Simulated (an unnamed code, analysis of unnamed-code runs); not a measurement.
**SrAl2S4 (Cccm):V_Sr (0), patterns of moments**

The cell holds 55 atoms: 7 Sr, 16 Al and 32 S. Its edges and angles: a = 14.695 Å, b = 11.978 Å, c = 11.937 Å, α = 75.8°, β = 52.2°, γ = 52.0°. It derives from SrAl2S4 (space group Cccm). Nearest the centre at fractional (0.875, 0.375, 0.125): S37 at 3.09 Å, S34 at 3.09 Å, S30 at 3.09 Å, S26 at 3.10 Å, S42 at 3.14 Å, S46 at 3.14 Å, S43 at 3.14 Å, S44 at 3.15 Å.

| Property | Result |
| --- | --- |
| method | plane-wave PAW DFT, PBEsol; single point of a defect supercell from a chosen pattern of moments, total moment held (and 1 further level or step) |
| program | unnamed code and analysis of the unnamed code runs 0.2.0 |
| settings of one run | cutoff 420 eV, 1×1×1 k-mesh, smearing width 0.01 eV, host energy dense -1155.89 eV/atom, host miss at planned k 0.00465449 eV/atom, planned k 1x1x1 Gamma-centred, pattern (1, 1, 1, 1), neighbours (36, 33, 29, 25), cell from the host's, relaxed in a run of its own |
| cost | 8 runs, 3.5 min in all on 4 threads of Arm Neoverse V2, shared host (the runs of this entry) |
| notes | The run is spin-polarised, with a total moment of 4.00 μB a cell (absolute 4.08). One k-point samples the zone, so gaps and level spacings can miss the band edges. What this leaves open: sampling at the zone centre alone can move energies of charged and open-shell states by tenths of an eV or more in cells of this size; PBEsol makes the gap too small and tends to spread out bound carriers. |
| lowest total moment (PBEsol) | 2 μB |
| next total moment (PBEsol) | 0 μB, 0.000 eV higher |

Under PBEsol the 8 starts end in 2 distinct energies; a total of 2 μB lies lowest, 0.000 eV under 0 μB. A zero total with opposed moments is a broken-symmetry state, not a pure singlet. In the lowest state the spheres of these neighbours hold 0.32 of the 2 μB, so most of the spin lies outside them or farther off.

[Hosts, paths, dates, database ids (printed as entryN), source tags and the programs' standing remarks are cut or masked in the printed files.]
